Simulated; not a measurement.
**Tc of Re (P6_3/mmc) from its phonons**

What Tc do the phonons of Re (P6_3/mmc) give, and how does it depend on μ*? The cell shown first is the database's, unrelaxed.

Main program and level: unnamed code; DFT PBE, scalar-relativistic, plane waves, PAW, in the first sound run; inputs show where later runs differ.

**1. Starting point**

Symmetry: P6_3/mmc, No. 194, hexagonal system. Conventional cell: a = 2.761 Å, b = 2.761 Å, c = 4.458 Å, α = 90.00°, β = 90.00°, γ = 120.00°. Nearest to Re lie 12 Re at 2.74 to 2.76 Å.

**2. Electron–phonon run: the database cell, unrelaxed**

The run that gives the couplings also evaluates McMillan's and Allen and Dynes's formulas and, where asked, the Eliashberg equations, over a range of μ*.

The input, input.yaml:

```yaml
crystal:
  lattice:
    - [2.7608, 0.0, 0.0]
    - [-1.3804, 2.3909229348, 0.0]
    - [0.0, 0.0, 4.4582]
  atoms:
    - { symbol: Re, position: [0.3333333333, 0.6666666667, 0.25] }
    - { symbol: Re, position: [0.6666666667, 0.3333333333, 0.75] }
kpoints:
  mp_grid: { grid: [9, 9, 6] }
hamiltonian:
  xc: pbe
scf:
  occupations: { method: methfessel_paxton, width: 0.2 }
output:
  eigenvalues: true
phonons:
  method: dfpt
  qmesh: [3, 3, 2]
  temperatures: { t_max: 1000, t_step: 50 }
  qpath:
    path:
      - [[0.0, 0.0, 0.0], [0.5, 0.0, 0.0], [0.33333333, 0.33333333, 0.0], [0.0, 0.0, 0.0], [0.0, 0.0, 0.5], [0.5, 0.0, 0.5], [0.33333333, 0.33333333, 0.5], [0.0, 0.0, 0.5]]
      - [[0.5, 0.0, 0.5], [0.5, 0.0, 0.0]]
      - [[0.33333333, 0.33333333, 0.5], [0.33333333, 0.33333333, 0.0]]
    npoints: 10
  electrical_resistivity:
    mesh: [18, 18, 8]
    temperatures: [20.0, 50.0, 80.0, 100.0, 150.0, 200.0, 273.0, 300.0, 400.0, 500.0, 600.0, 800.0]
  superconductivity: { mesh: [18, 18, 8], eliashberg_equations: false }
```

Command:

```console
> dft run input.yaml --threads 4 --pin off --max-ram 10240MiB --backend cpu --events-out ev --progress --plain --runs-dir out
```

Numbers of over 12 decimals in the logs are rounded to 6 here.

Output:

```text
Engine: dft, x86_64-unknown-linux-gnu
Pseudopotentials: kind: paw
Pseudopotential: Re, paw, valence charge 15, recommended cutoff 420 eV (normal), Re.paw
Functional definition: PBE
  parameter kappa = 0.804
  parameter beta = 0.066725
  exchange = pbe_x(kappa = kappa, mu = beta*pi^2/3)
  correlation = pbe_c(beta = beta)
Crystal: 2 atoms, lattice volume = 29.428 Å³
Basis set: ecut = 420 eV, 573 PW (Γ), exchange–correlation on 40×40×60 points (8 copies of the dense FFT grid, shifted against one another)
Bands: 19, of which v1, the nominal top of the filled ones, is band 15 counted from 1 (14 counted from 0)
Symmetry: 24 space group operations
k-points: 48 of 486
Non-local potential: Re, projectors of the file, l = 0: 3, l = 1: 2, l = 2: 2, l = 3: 1
PAW form: soft (Blöchl's): semilocal exchange-correlation on the pseudo side does not see the compensation charge
PAW one-centre angular grid: Re, 590 points (default); XC on 64 Gauss nodes
Initial density: superposition of atomic densities (neutral atoms: chi_scale 0, normalization atom), corrected by the library's trained network
Initial wavefunctions: pseudopotential atomic-orbital guess
Functional: x = pbe(κ = 0.804, μ = 0.219515), c = pbe(β = 0.066725)
SCF iter   1: F=—  HF=-21736.140516 eV  |F-HF|=—  |Δ(HF+E_count)|=         —  Δρ=8.07e-3  dr2=7.03e-3  ethr=1.77e-3  ⟨swp⟩=5.2  Hψ=4071  notcnv=0
preconditioner: auto → none  [metal: Δε(μ)=0.021 eV  Ē_g=6.112 eV  σ=0.200 eV  W_gap=0.09  n_scr=8 (ndim 8)  ℏωp=25.6 eV  f_vac=0.000  D(μ)=1.47/eV (n_scr^D=22)  sad-step TF]
SCF iter   2: F=—  HF=-21736.142578 eV  |F-HF|=—  |Δ(HF+E_count)|=   2.06e-3  S|Δr|=    0.00e0  Δρ=4.81e-3  dr2=2.60e-3  ethr=2.34e-5  ⟨swp⟩=1.3  Hψ=1331  notcnv=0
SCF iter   3: F=—  HF=-21736.143591 eV  |F-HF|=—  |Δ(HF+E_count)|=   1.01e-3  S|Δr|=    0.00e0  Δρ=2.50e-4  dr2=8.10e-6  ethr=8.67e-6  ⟨swp⟩=2.6  Hψ=1281  notcnv=0
SCF iter   4: F=—  HF=-21736.143588 eV  |F-HF|=—  |Δ(HF+E_count)|=   2.69e-6  S|Δr|=    0.00e0  Δρ=6.23e-5  dr2=5.29e-7  ethr=2.70e-8  ⟨swp⟩=2.0  Hψ=1499  notcnv=0
SCF iter   5: F=—  HF=-21736.143588 eV  |F-HF|=—  |Δ(HF+E_count)|=   5.11e-7  S|Δr|=    0.00e0  Δρ=1.28e-5  dr2=3.09e-8  ethr=1.76e-9  ⟨swp⟩=2.0  Hψ=1579  notcnv=0
SCF iter   6: F=—  HF=-21736.143588 eV  |F-HF|=—  |Δ(HF+E_count)|=   2.76e-9  S|Δr|=    0.00e0  Δρ=2.62e-6  dr2=5.88e-10  ethr=1.03e-10  ⟨swp⟩=2.6  Hψ=1554  notcnv=0
SCF iter   7: F=-21736.143588 eV  HF=-21736.143588 eV  |F-HF|=1.09e-11  |Δ(HF+E_count)|=  1.42e-10  S|Δr|=    0.00e0  Δρ=1.70e-7  dr2=2.64e-12  ethr=1.00e-12  ⟨swp⟩=4.1  Hψ=4500  notcnv=0
SCF 1 converged in 7 iterations: F = -21736.143588 eV  dr2 = 2.64e-12
  greatest PAW one-centre occupation: 1.000 electrons in one spin orbital (limit 2), on the Re atom at site 1 (counted from 0), in its partial waves of l = 0
NSCF: frozen V_eff on 48 k-points
NSCF: frozen V_eff on 100 k-points
DFPT response loops at q = (0, 0, 0) (fractional): preconditioner auto → Kerker (q_TF=auto, 2.737 Å⁻¹) (partly filled bands, converged f_vac=0.000); β = 1.00, the filter's whole step (`scf.mixing.beta` (0.50) is not read by the response loops under this deck's `scf.mixing.preconditioner`; to damp them name `kerker` or `kerker_dos`, under which they read `scf.mixing.beta`, and type it under 1.00, their step now; both keys bind the ground state too); Broyden in place of MSR1
NSCF: frozen V_eff on 200 k-points
DFPT response loops at q = (0, 0, -0.5) (fractional): mixed as the last ones told, above
NSCF: frozen V_eff on 360 k-points
DFPT response loops at q = (0, 0.333333, 0) (fractional): mixed as the last ones told, above
NSCF: frozen V_eff on 360 k-points
DFPT response loops at q = (0, 0.333333, -0.5) (fractional): mixed as the last ones told, above
NSCF: frozen V_eff on 360 k-points
DFPT response loops at q = (0.333333, 0.333333, 0) (fractional): mixed as the last ones told, above
NSCF: frozen V_eff on 360 k-points
DFPT response loops at q = (0.333333, 0.333333, -0.5) (fractional): mixed as the last ones told, above
SCF iter   1: F=—  HF=-21736.140516 eV  |F-HF|=—  |Δ(HF+E_count)|=         —  Δρ=8.07e-3  dr2=7.03e-3  ethr=1.77e-3  ⟨swp⟩=5.2  Hψ=4071  notcnv=0
SCF iter   2: F=—  HF=-21736.142578 eV  |F-HF|=—  |Δ(HF+E_count)|=   2.06e-3  S|Δr|=    0.00e0  Δρ=4.81e-3  dr2=2.60e-3  ethr=2.34e-5  ⟨swp⟩=1.3  Hψ=1331  notcnv=0
SCF iter   3: F=—  HF=-21736.143591 eV  |F-HF|=—  |Δ(HF+E_count)|=   1.01e-3  S|Δr|=    0.00e0  Δρ=2.50e-4  dr2=8.10e-6  ethr=8.67e-6  ⟨swp⟩=2.6  Hψ=1281  notcnv=0
SCF iter   4: F=—  HF=-21736.143588 eV  |F-HF|=—  |Δ(HF+E_count)|=   2.69e-6  S|Δr|=    0.00e0  Δρ=6.23e-5  dr2=5.29e-7  ethr=2.70e-8  ⟨swp⟩=2.0  Hψ=1499  notcnv=0
SCF iter   5: F=—  HF=-21736.143588 eV  |F-HF|=—  |Δ(HF+E_count)|=   5.11e-7  S|Δr|=    0.00e0  Δρ=1.28e-5  dr2=3.09e-8  ethr=1.76e-9  ⟨swp⟩=2.0  Hψ=1579  notcnv=0
SCF iter   6: F=—  HF=-21736.143588 eV  |F-HF|=—  |Δ(HF+E_count)|=   2.76e-9  S|Δr|=    0.00e0  Δρ=2.62e-6  dr2=5.88e-10  ethr=1.03e-10  ⟨swp⟩=2.6  Hψ=1554  notcnv=0
SCF iter   7: F=-21736.143588 eV  HF=-21736.143588 eV  |F-HF|=7.28e-12  |Δ(HF+E_count)|=  1.42e-10  S|Δr|=    0.00e0  Δρ=1.70e-7  dr2=2.63e-12  ethr=1.00e-12  ⟨swp⟩=1.2  Hψ=2762  notcnv=0
SCF 2 converged in 7 iterations: F = -21736.143588 eV  dr2 = 2.63e-12
NSCF: frozen V_eff on 48 k-points
NSCF: frozen V_eff on 95 k-points
[...]
SCF converged after 7 iterations
Stability not checked: this state was not tested for a lower state beside it, because cold or Methfessel-Paxton smearing, or corrected tetrahedra, fill the levels in a way that the test cannot read (fill_not_monotonic; see scf.lower_state_search)
Free energy (F): -21736.143588 eV
Harris-Foulkes:  -21736.143588 eV  (|F-HF|=1.09e-11)
Internal energy: -21736.145634 eV  (E = F + TS)
E sigma→0 (E₀):  -21736.144099 eV
Entropy (-TS):   0.002046 eV (1.023 meV/atom)
Fermi energy:    23.993780 eV
--- Per-component energies (eV) ---
  E_band       = -143.003899
  E_kinetic    = 1083.170482
  E_local      = -1514.951473  (includes V_loc(G=0)·N_el)
  E_nonlocal   = 96.760147
  E_hartree    = 543.861972
  E_xc         = -808.432444
  E_vxc        = -608.778750  (∫ρ·V_xc dr)
  E_paw        = -17317.958965  (= ΣΔE_a)
  E_vpaw       = -286.928076  (= ΣTr[D̂ρ^β])
  E_aug_tail   = -0.000151  (compensation charges beyond the density's cutoff)
  E_ewald      = -3818.595200
  E_smearing   = 0.002046  (= −TS)
  E_closure    = 0.000000  (closes the sum)
  Σ components = -21736.143588   (vs F -21736.143588, Δ=0.00e0)
--- Band table (eV; the first three rows and the last of 48) ---
[...]
273.00      1.2041e1              no      1.3360e1      1.3360e1      9.4012e0        1.2457e1          1.2230e1
    300.00      1.3357e1              no      1.4821e1      1.4821e1      1.0429e1        1.3816e1          1.3562e1
    400.00      1.8231e1              no      2.0223e1      2.0223e1      1.4246e1        1.8865e1          1.8490e1
    500.00      2.3132e1              no      2.5651e1      2.5651e1      1.8095e1        2.3963e1          2.3442e1
    600.00      2.8068e1              no      3.1112e1      3.1112e1      2.1978e1        2.9108e1          2.8426e1
    800.00      3.7991e1              no      4.2087e1      4.2087e1      2.9799e1        3.9469e1          3.8437e1
  mean free path at 20 K (of a tensor a third of its trace): 5615 nm by what each carries, 4315 by the Fermi surface alone
  Hall coefficient in a weak field at 20 K (a third of the trace): 2.102e-10 m³/C (as a tensor it moves by 19.0 % between the two finest meshes); by each state's relaxation time: 2.515e-10 m³/C; by a constant relaxation time: 1.370e-10 m³/C
  mean free path at 50 K (of a tensor a third of its trace): 116 nm by what each carries, 91.5 by the Fermi surface alone
  Hall coefficient in a weak field at 50 K (a third of the trace): 1.929e-10 m³/C (as a tensor it moves by 15.7 % between the two finest meshes); by each state's relaxation time: 2.028e-10 m³/C; by a constant relaxation time: 1.373e-10 m³/C
  mean free path at 80 K (of a tensor a third of its trace): 34.6 nm by what each carries, 28.4 by the Fermi surface alone
  Hall coefficient in a weak field at 80 K (a third of the trace): 1.924e-10 m³/C (as a tensor it moves by 15.2 % between the two finest meshes); by each state's relaxation time: 1.933e-10 m³/C; by a constant relaxation time: 1.375e-10 m³/C
  mean free path at 100 K (of a tensor a third of its trace): 22.5 nm by what each carries, 18.8 by the Fermi surface alone
  Hall coefficient in a weak field at 100 K (a third of the trace): 1.934e-10 m³/C (as a tensor it moves by 14.2 % between the two finest meshes); by each state's relaxation time: 1.911e-10 m³/C; by a constant relaxation time: 1.376e-10 m³/C
  mean free path at 150 K (of a tensor a third of its trace): 12.1 nm by what each carries, 10.3 by the Fermi surface alone
  Hall coefficient in a weak field at 150 K (a third of the trace): 1.949e-10 m³/C (as a tensor it moves by 13.0 % between the two finest meshes); by each state's relaxation time: 1.892e-10 m³/C; by a constant relaxation time: 1.377e-10 m³/C
  mean free path at 200 K (of a tensor a third of its trace): 8.42 nm by what each carries, 7.19 by the Fermi surface alone
  Hall coefficient in a weak field at 200 K (a third of the trace): 1.956e-10 m³/C (as a tensor it moves by 12.8 % between the two finest meshes); by each state's relaxation time: 1.889e-10 m³/C; by a constant relaxation time: 1.379e-10 m³/C
  mean free path at 273 K (of a tensor a third of its trace): 5.89 nm by what each carries, 5.05 by the Fermi surface alone
  Hall coefficient in a weak field at 273 K (a third of the trace): 1.961e-10 m³/C (as a tensor it moves by 12.5 % between the two finest meshes); by each state's relaxation time: 1.889e-10 m³/C; by a constant relaxation time: 1.381e-10 m³/C
  mean free path at 300 K (of a tensor a third of its trace): 5.31 nm by what each carries, 4.55 by the Fermi surface alone
  Hall coefficient in a weak field at 300 K (a third of the trace): 1.962e-10 m³/C (as a tensor it moves by 12.2 % between the two finest meshes); by each state's relaxation time: 1.888e-10 m³/C; by a constant relaxation time: 1.382e-10 m³/C
  mean free path at 400 K (of a tensor a third of its trace): 3.88 nm by what each carries, 3.33 by the Fermi surface alone
  Hall coefficient in a weak field at 400 K (a third of the trace): 1.963e-10 m³/C (as a tensor it moves by 11.7 % between the two finest meshes); by each state's relaxation time: 1.886e-10 m³/C; by a constant relaxation time: 1.383e-10 m³/C
  mean free path at 500 K (of a tensor a third of its trace): 3.06 nm by what each carries, 2.63 by the Fermi surface alone
  Hall coefficient in a weak field at 500 K (a third of the trace): 1.961e-10 m³/C (as a tensor it moves by 11.3 % between the two finest meshes); by each state's relaxation time: 1.882e-10 m³/C; by a constant relaxation time: 1.383e-10 m³/C
  mean free path at 600 K (of a tensor a third of its trace): 2.52 nm by what each carries, 2.16 by the Fermi surface alone
  Hall coefficient in a weak field at 600 K (a third of the trace): 1.956e-10 m³/C (as a tensor it moves by 11.2 % between the two finest meshes); by each state's relaxation time: 1.876e-10 m³/C; by a constant relaxation time: 1.381e-10 m³/C
  mean free path at 800 K (of a tensor a third of its trace): 1.86 nm by what each carries, 1.60 by the Fermi surface alone
  Hall coefficient in a weak field at 800 K (a third of the trace): 1.941e-10 m³/C (as a tensor it moves by 11.0 % between the two finest meshes); by each state's relaxation time: 1.858e-10 m³/C; by a constant relaxation time: 1.372e-10 m³/C
  the resistivity times a path that all electrons share, by the Fermi surface of the deck's mesh alone (a third of the trace): 6.111e-16 Ω·m²
  not converged in the mesh (λ; λ_tr; the resistivity at 20 K by 40.56 %; the resistivity at 50 K by 31.84 %; the resistivity at 80 K by 29.48 %; the resistivity at 100 K by 28.10 %; the resistivity at 150 K by 26.13 %; the resistivity at 200 K by 25.47 %; the resistivity at 273 K by 24.35 %; the resistivity at 300 K by 23.79 %; the resistivity at 400 K by 22.35 %; the resistivity at 500 K by 20.90 %; the resistivity [...]
  vibrations of 18 cells: unjudged by the run; compare a larger repeat
  the changes of the potential over all sites missed a rigid shift's by 0.00 % (the site terms' by 0.02 %)
  at the force constants' own smearing the fine mesh and the k-points of their solves give squared frequencies that differ by 35.7 % of the larger at the most, at (0.3333, 0.3333, -0.5)
--- Superconductivity: potentials and phonons of a 3×3×2 supercell ---
  pairing by harmonic phonons, in the closed forms alone; spin fluctuations are left out, and so is spin–orbit coupling
           mesh         λ    ħω_log (meV)  μ* declared at (meV)
        18×18×8    0.6910          15.152               16.615
          9×9×4    0.7979          14.698               16.310
  λ by the species' shares of the modes' patterns: Re 0.6910
  transition temperature on the deck's mesh (K), isotropic and anisotropic, restricted to the Fermi surface (FSR) and over the full bandwidth (FBW), and the last with the density of states resolved in a narrower window:
        μ*   McMillan   Allen–Dynes      iso. FSR      iso. FBW    aniso. FSR    aniso. FBW  narrow window
      0.08      6.944         7.203             -             -             -             -              -
      0.10      5.924         6.125             -             -             -             -              -
      0.12      4.966         5.121             -             -             -             -              -
      0.13      4.513         4.648             -             -             -             -              -
      0.14      4.078         4.195             -             -             -             -              -
      0.16      3.269         3.356             -             -             -             -              -
      0.20      1.912         1.956             -             -             -             -              -
  not judged without the Eliashberg equations: between neighbouring meshes, the two finest first, λ moves by 15.47 %
  vibrations of 18 cells: unjudged by the run; compare a larger repeat
  the changes of the potential over all sites missed a rigid shift's by 0.00 % (the site terms' by 0.02 %)
  at the force constants' own smearing the fine mesh and the k-points of their solves give squared frequencies that differ by 35.7 % of the larger at the most, at (0.3333, 0.3333, -0.5)
```

The job ended after 2.6 min (4 threads of Intel Xeon Platinum 8488C (Sapphire Rapids), shared host; peak memory 2.5 GiB).

The column dr2 measures how far the density is from self-consistency, as an energy; F and HF (Harris–Foulkes) agree once it is small.

This step gave:

```yaml
volume_per_atom: 14.71 Å³
metallic_on_mesh: yes
gap_on_the_k_mesh: 0 eV
zero_point_energy: 0.05237 eV/cell
share_of_imaginary_modes_in_the_plain_interpolation_between_solved_wavevectors: 0
highest_frequency_solved_or_plainly_interpolated: 214.2 cm⁻¹
debye_temperature_second_moment: 271 K
resistivity_at_300_k: 13.36 μΩ cm, mean of the axes
coupling_constant_lambda: 0.691
density_of_states_at_the_fermi_level: 0.7519 states/eV a spin and cell
log_mean_phonon_energy_omega_log: 15.15 meV
transport_coupling_constant_lambda_tr: 0.6319, 0.6319, 0.7207 (xx, yy, zz)
drude_plasma_energy: 7.046, 7.046, 8.833 eV (xx, yy, zz)
resistivity_times_mean_free_path: 6.916, 6.916, 4.502 × 10⁻¹⁶ Ω m² (xx, yy, zz)
second_moment_phonon_energy_omega: 16.61 meV
coupling_lambda_by_branch: 0.152, 0.15, 0.112, 0.115, 0.0831, 0.0801 (branches by rank of frequency)
```

Transition temperatures:

| μ* | McMillan Tc (K) | Allen–Dynes Tc (K) |
| --- | --- | --- |
| 0.08 | 6.94 | 7.2 |
| 0.1 | 5.92 | 6.13 |
| 0.12 | 4.97 | 5.12 |
| 0.13 | 4.51 | 4.65 |
| 0.14 | 4.08 | 4.2 |
| 0.16 | 3.27 | 3.36 |
| 0.2 | 1.91 | 1.96 |

[end of part 1 of 2]

[Logs are printed without paths, hosts, clocks, repeated set-up lines and the standing remarks that a program may print on its own settings, such as how far it seeks lower states.]

[Hosts, paths, dates, database ids (printed as entryN), source tags and the programs' standing remarks are cut or masked in the printed files.]
